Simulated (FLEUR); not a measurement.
# NiI2: parallel and opposed starts

A self-consistent run ends on one state, which hangs on the start. Several orders of NiI2 are started in FLEUR and their energies compared.

Main program and level: FLEUR MaX-R8.1; PBE with U = 6 eV on Ni d; all-electron FLAPW, Dirac cores, scalar-relativistic bands.

**1. Set-up**

The structure is trigonal, space group R-3m (No. 166). Conventional cell: a = 3.928 Å, b = 3.928 Å, c = 19.808 Å, α = 90.00°, β = 90.00°, γ = 120.00°. Nearest to Ni lie 6 I at 2.69 Å. Nearest to I lie 3 Ni at 2.69 Å. Farther neighbours and most contacts between anions are not listed.

The cell comes from a database of computed structures and need not be the stable phase.

**2. Run 1 (ferro +)**

The parallel start is the test of whether parallel moments hold. The U counters the self-interaction that shrinks the moments of a localised shell.

inpgen writes inp.xml from crystal.txt; cutoffs, mixing, functional, smearing and local orbitals are then set in the file. The k list default-1 (kpts.xml, not shown) is a Γ-centred 8×8×8 mesh; where the ranks do not divide the number of points, some are split in two of half the weight.

inp.xml

```
<?xml version="1.0" encoding="UTF-8" standalone="no"?>
<fleurInput fleurInputVersion="0.39">
   <comment>
      NiI2
   </comment>
   <calculationSetup>
      <cutoffs Kmax="3.6" Gmax="10.8" GmaxXC="10.8" numbands="0"/>
      <scfLoop itmax="120" minDistance="0.0001" maxIterBroyd="15" imix="Anderson" alpha="0.05" precondParam="0.0" spinf="2.0" sdNocoIR="T"/>
      <coreElectrons ctail="T" frcor="F" kcrel="0" coretail_lmax="0"/>
      <xcFunctional name="pbe" relativisticCorrections="F"/>
      <magnetism jspins="2"/>
      <soc l_soc="F" theta="0.0" phi="0.0" spav="F"/>
      <expertModes spex="0" secvar="F"/>
      <geometryOptimization l_f="F" forcealpha="1.0" forcemix="BFGS" epsdisp="0.00001" epsforce="0.00001"/>
      <ldaU l_linMix="F" mixParam="0.05" spinf="1.0"/>
   </calculationSetup>
   <cell>
      <bzIntegration valenceElectrons="52.0" mode="hist" fermiSmearingEnergy="0.00183747">
         <kPointListSelection listName="default-1"/>
         <xi:include xmlns:xi="http://www.w3.org/2001/XInclude" href="kpts.xml"> </xi:include>
      </bzIntegration>
      <xi:include xmlns:xi="http://www.w3.org/2001/XInclude" href="sym.xml"> </xi:include>
      <bulkLattice scale="1.0">
         <bravaisMatrix>
            <row-1>    3.7114222254238851     2.1427906209143002    12.4775460164709919</row-1>
            <row-2>   -3.7114222254238851     2.1427906209143002    12.4775460164709919</row-2>
            <row-3>    0.0000000000000000    -4.2855812418474972    12.4775460164709919</row-3>
         </bravaisMatrix>
      </bulkLattice>
   </cell>
   <atomSpecies>
      <species name="Nickel (Ni2.001" element="Ni" atomicNumber="28">
         <mtSphere radius="2.48" gridPoints="819" logIncrement="0.015"/>
         <atomicCutoffs lmax="10" lnonsphr="8"/>
         <electronConfig flipSpins="F">
            <coreConfig>(1s1/2) (2s1/2) (2p1/2) (2p3/2)</coreConfig>
            <valenceConfig>(3s1/2) (3p1/2) (3p3/2) (4s1/2) (3d3/2) (3d5/2)</valenceConfig>
            <stateOccupation state="(3d3/2)" spinUp="2.0" spinDown="1.2"/>
            <stateOccupation state="(3d5/2)" spinUp="3.0" spinDown="1.8"/>
         </electronConfig>
         <energyParameters s="4" p="4" d="3" f="4"/>
         <ldaU l="2" U="6.0" J="0.0" l_amf="F"/>
         <lo type="SCLO" l="0" n="3" eDeriv="0"/>
         <lo type="SCLO" l="1" n="3" eDeriv="0"/>
      </species>
      <species name="Iodine (I)" element="I" atomicNumber="53">
         <mtSphere radius="2.48" gridPoints="819" logIncrement="0.016"/>
         <atomicCutoffs lmax="10" lnonsphr="8"/>
         <electronConfig flipSpins="F">
            <coreConfig>(1s1/2) (2s1/2) (2p1/2) (2p3/2) (3s1/2) (3p1/2) (3p3/2) (4s1/2) (3d3/2) (3d5/2) (4p1/2) (4p3/2)</coreConfig>
            <valenceConfig>(5s1/2) (4d3/2) (4d5/2) (5p1/2) (5p3/2)</valenceConfig>
            <stateOccupation state="(5p1/2)" spinUp="0.833333" spinDown="0.833333"/>
            <stateOccupation state="(5p3/2)" spinUp="1.666667" spinDown="1.666667"/>
         </electronConfig>
         <energyParameters s="5" p="5" d="5" f="4"/>
         <lo type="SCLO" l="2" n="4" eDeriv="0"/>
      </species>
   </atomSpecies>
   <atomGroups>
      <atomGroup species="Nickel (Ni2.001">
         <relPos label="                   1">.0000000000 .0000000000 .0000000000</relPos>
         <force calculate="T" relaxXYZ="TTT"/>
      </atomGroup>
      <atomGroup species="Iodine (I)">
         <relPos label="                   2">.2604615500 .2604615500 .2604615500</relPos>
         <relPos label="                   3">-.2604615500 -.2604615500 -.2604615500</relPos>
         <force calculate="T" relaxXYZ="TTT"/>
      </atomGroup>
   </atomGroups>
   <output dos="F" band="F" slice="F">
      <bandDOS minEnergy="-.5*Htr" maxEnergy="0.5*Htr" sigma="0.015" storeEVData="T"/>
      <plotting iplot="0" polar="F">
         <plot TwoD="T" vec1="  1.0  0.0  0.0" vec2="  0.0  1.0  0.0" vec3="  0.0  0.0  1.0" zero="  0.0  0.0  0.0" file="plot"/>
      </plotting>
      <moessbauerParams electricFieldGradient="F" isomerShift="F" coreHyperfine="F" valenceHyperfine="F"/>
   </output>
</fleurInput>
```

crystal.txt

```
NiI2
&input film=F cartesian=F /
1.96400006176  1.13391596434  6.60283300000
-1.96400006176  1.13391596434  6.60283300000
0.00000000000  -2.26783192869  6.60283300000
1.8897261246
1.0 1.0 1.0

3
28 0.00000000000  0.00000000000  0.00000000000 : 2.001
53 0.26046155000  0.26046155000  0.26046155000
53 0.73953845000  0.73953845000  0.73953845000

&kpt div1=8 div2=8 div3=8 gamma=T /
```

Started as:

```
> OMP_NUM_THREADS=1 inpgen -f crystal.txt > inpgen.log  # inp.xml is then edited as shown
> OMP_NUM_THREADS=1 mpirun -n 8 fleur_MPI > fleur.log
```

The program printed:

```text
Welcome to FLEUR        (www.flapw.de)
      MaX-Release 8.1          (www.max-centre.eu)

 ========== k-point set info ==========
 Selected k-point list: default-1
 k-point list type: mesh
 0 x 0 x 0
 Number of k points: 72

 ------------Calculation Setup---------------------------
 Number of MPI-tasks      :            8
 Number of PE/node        :            8
 Number of OMP-threads    :            1
 k-points in parallel     :            8
 pe's per k-point         :            1
 No of k-point loops      :            9
 Eigenvalue solver        :       lapack
 Number of basis functions:          519
 Approximate size of matrices (H+S) per k-point:         0.004 GB
 --------------------------------------------------------
 no density matrix found ... skipping LDA+U
 Reset of history
 Iteration:     1   Distance:      23.30316999 me/bohr^3
 Iteration:     2   Distance:      23.47005177 me/bohr^3
 Iteration:     3   Distance:      19.15051439 me/bohr^3
 Iteration:     4   Distance:      13.39705439 me/bohr^3
 Iteration:     5   Distance:      12.18436664 me/bohr^3
 Iteration:     6   Distance:       8.44733688 me/bohr^3
 Iteration:     7   Distance:       9.24910023 me/bohr^3
 Iteration:     8   Distance:       7.09984332 me/bohr^3
 Iteration:     9   Distance:       5.76577001 me/bohr^3
 Iteration:    10   Distance:       4.27810756 me/bohr^3
 Iteration:    11   Distance:       4.04959806 me/bohr^3
 Iteration:    12   Distance:       3.39424500 me/bohr^3
 Iteration:    13   Distance:       0.69022477 me/bohr^3
 Iteration:    14   Distance:       0.23907199 me/bohr^3
 Iteration:    15   Distance:       0.11801406 me/bohr^3
 Iteration:    16   Distance:       0.15437942 me/bohr^3
 Iteration:    17   Distance:       0.14236030 me/bohr^3
 Iteration:    18   Distance:       0.10071712 me/bohr^3
 Iteration:    19   Distance:       0.02799959 me/bohr^3
 Iteration:    20   Distance:       0.02319916 me/bohr^3
 Iteration:    21   Distance:       0.03706631 me/bohr^3
 Iteration:    22   Distance:       0.01275825 me/bohr^3
 Iteration:    23   Distance:       0.00939234 me/bohr^3
 Iteration:    24   Distance:       0.00976441 me/bohr^3
 Iteration:    25   Distance:       0.00484415 me/bohr^3
 Iteration:    26   Distance:       0.00417101 me/bohr^3
 Iteration:    27   Distance:       0.00135943 me/bohr^3
 Iteration:    28   Distance:       0.00033408 me/bohr^3
 Iteration:    29   Distance:       0.00017879 me/bohr^3
 Iteration:    30   Distance:       0.00002155 me/bohr^3

 ********************************************************************
 Run finished successfully
 Stop message:
   all done
 ********************************************************************

--- out.xml (last complete iteration) ---
<iteration numberForCurrentRun="   30" overallNumber="   30">
         [... left out ...]
         <bandgap value="1.5123901085" units="eV"/>
         <sumValenceSingleParticleEnergies value="-49.7930978462" units="Htr"/>
         <FermiEnergy value="0.1668664313" units="Htr"/>
         <valenceDensity>
            <mtCharges spin="1">
               <mtCharge atomType="1" total="9.3528841" s="1.2105198" p="3.2227468" d="4.8993711" f="0.0163737"/>
               <mtCharge atomType="2" total="7.3921522" s="0.7904278" p="1.5873381" d="5.0081776" f="0.0049657"/>
            </mtCharges>
            <mtCharges spin="2">
               <mtCharge atomType="1" total="7.8486086" s="1.2075178" p="3.2229560" d="3.3997318" f="0.0150221"/>
               <mtCharge atomType="2" total="7.2248668" s="0.7832368" p="1.4295584" d="5.0064061" f="0.0045480"/>
            </mtCharges>
            <spinDependentCharge spin="1" total="27.0000000" interstitial="2.8628115" mtSpheres="24.1371885"/>
            <spinDependentCharge spin="2" total="25.0000000" interstitial="2.7016577" mtSpheres="22.2983423"/>
            <totalCharge value="51.9999999999"/>
         </valenceDensity>
         [... left out ...]
         <allElectronCharges>
            <spinDependentCharge spin="1" total="68.0000000" interstitial="2.8632130" mtSpheres="65.1367869"/>
            <spinDependentCharge spin="2" total="66.0000000" interstitial="2.7020567" mtSpheres="63.2979433"/>
            <totalCharge value="133.9999999794"/>
         </allElectronCharges>
         <magneticMomentsInMTSpheres units="muBohr">
            <globalMagMoment atomType="1" vec="0.00000   0.00000   1.50428"/>
            <localMagMoment atomType="1" vec="0.00000   0.00000   1.50428"/>
            <globalMagMoment atomType="2" vec="0.00000   0.00000   0.16728"/>
            <localMagMoment atomType="2" vec="0.00000   0.00000   0.16728"/>
         </magneticMomentsInMTSpheres>
         <moessbauerParams unitsHFF="kG" unitsIS="e/bohr^3" unitsEFG="Htr/bohr^2">
         </moessbauerParams>
         <totalEnergy value="   -15758.8980627710" units="Htr">
            <sumOfEigenvalues value="    -9549.1584966489">
               <coreElectrons value="-9499.3653988027"/>
               <valenceElectrons value="-49.7930978462"/>
            </sumOfEigenvalues>
            <densityCoulombPotentialIntegral value="-25628.4454121223"/>
            <densityEffectivePotentialIntegral value="-26185.5008086115"/>
            <chargeDenXCDenIntegral value="-427.0267343709"/>
            <FockExchangeEnergyValence value="0.0000000000"/>
            <FockExchangeEnergyCore value="0.0000000000"/>
            <atomTypeDependentContributions atomType="1">
               <electronNucleiInteractionDifferentMTs value="1825.2938592408"/>
               <MadelungTerm value="-7.3000430342"/>
            </atomTypeDependentContributions>
            <atomTypeDependentContributions atomType="2">
               <electronNucleiInteractionDifferentMTs value="17263.6534152028"/>
               <MadelungTerm value="-58.5923717671"/>
            </atomTypeDependentContributions>
            <dftUCorrection value="-0.8487549435"/>
            <tkbTimesEntropy value="0.0000000000"/>
            <freeEnergy value="-15758.8980627710"/>
            <extrapolationTo0K value="-15758.8980627710"/>
         </totalEnergy>
         <ldaUDensityMatrix>
            <densityMatrixFor spin="1" atomType="1" uIndex="1" l="2" U="6.00000000" J="0.00000000">
               (+0.97806,+0.00000) (+0.00000,+0.00000) (+0.00000,+0.00000) (+0.00000,-0.01562) (+0.00000,+0.00000)
               (+0.00000,+0.00000) (+0.98769,+0.00000) (+0.00000,+0.00000) (+0.00000,+0.00000) (+0.00000,+0.01562)
               (+0.00000,+0.00000) (+0.00000,+0.00000) (+0.96787,+0.00000) (+0.00000,+0.00000) (+0.00000,+0.00000)
               (+0.00000,+0.01562) (+0.00000,+0.00000) (+0.00000,+0.00000) (+0.98769,+0.00000) (+0.00000,+0.00000)
               (+0.00000,+0.00000) (+0.00000,-0.01562) (+0.00000,+0.00000) (+0.00000,+0.00000) (+0.97806,+0.00000)
            </densityMatrixFor>
            <densityMatrixFor spin="2" atomType="1" uIndex="1" l="2" U="6.00000000" J="0.00000000">
               (+0.72424,+0.00000) (+0.00000,+0.00000) (+0.00000,+0.00000) (+0.00000,+0.32956) (+0.00000,+0.00000)
               (+0.00000,+0.00000) (+0.49552,+0.00000) (+0.00000,+0.00000) (+0.00000,+0.00000) (+0.00000,-0.32956)
               (+0.00000,+0.00000) (+0.00000,+0.00000) (+0.96022,+0.00000) (+0.00000,+0.00000) (+0.00000,+0.00000)
               (+0.00000,-0.32956) (+0.00000,+0.00000) (+0.00000,+0.00000) (+0.49552,+0.00000) (+0.00000,+0.00000)
               (+0.00000,+0.00000) (+0.00000,+0.32956) (+0.00000,+0.00000) (+0.00000,+0.00000) (+0.72424,+0.00000)
            </densityMatrixFor>
         </ldaUDensityMatrix>
         <ldaUDensityMatrixConvergence>
            <distance spin="1" distance="0.000000"/>
            <distance spin="2" distance="0.000001"/>
         </ldaUDensityMatrixConvergence>
         <densityConvergence units="me/bohr^3">
            <chargeDensity spin="1" distance="0.0000116586"/>
            <chargeDensity spin="2" distance="0.0000124895"/>
            <overallChargeDensity distance="0.0000109198"/>
            <spinDensity distance="0.0000215541"/>
         </densityConvergence>
      </iteration>
```

Elapsed: 57 s, on 8 MPI ranks of AMD EPYC 9R45, shared host; peak memory 0.65 GiB; 7.6 min of CPU time.

Spin moment in the muffin-tin sphere by atom:

```csv
atom,spin moment in the muffin-tin sphere (μB)
Ni1,1.50
I2,0.17
I3,0.17
```

This step gave:

| Item | Value |
| --- | --- |
| free energy | -428821.4620 eV |
| program's band gap on this mesh (in a metal only a level spacing) | 1.512 eV |
| magnetization | 2 μB |
| final state | ferromagnetic |

After 30 cycles the largest moment stands at 1.50 μB.

(Part 1 of 2 ends here.)

[Logs and program files are shortened in this print: banners, set-up blocks, solver, clock and traceback lines can be left out without a mark of their own.]

[Logs are printed without paths, hosts, clocks, repeated set-up lines and the standing remarks that a program may print on its own settings, such as how far it seeks lower states.]

[Hosts, paths, dates, database ids (printed as entryN), source tags and the programs' standing remarks are cut or masked in the printed files.]

[Where a cell is said to come from a database of computed structures, the database is the Materials Project.]
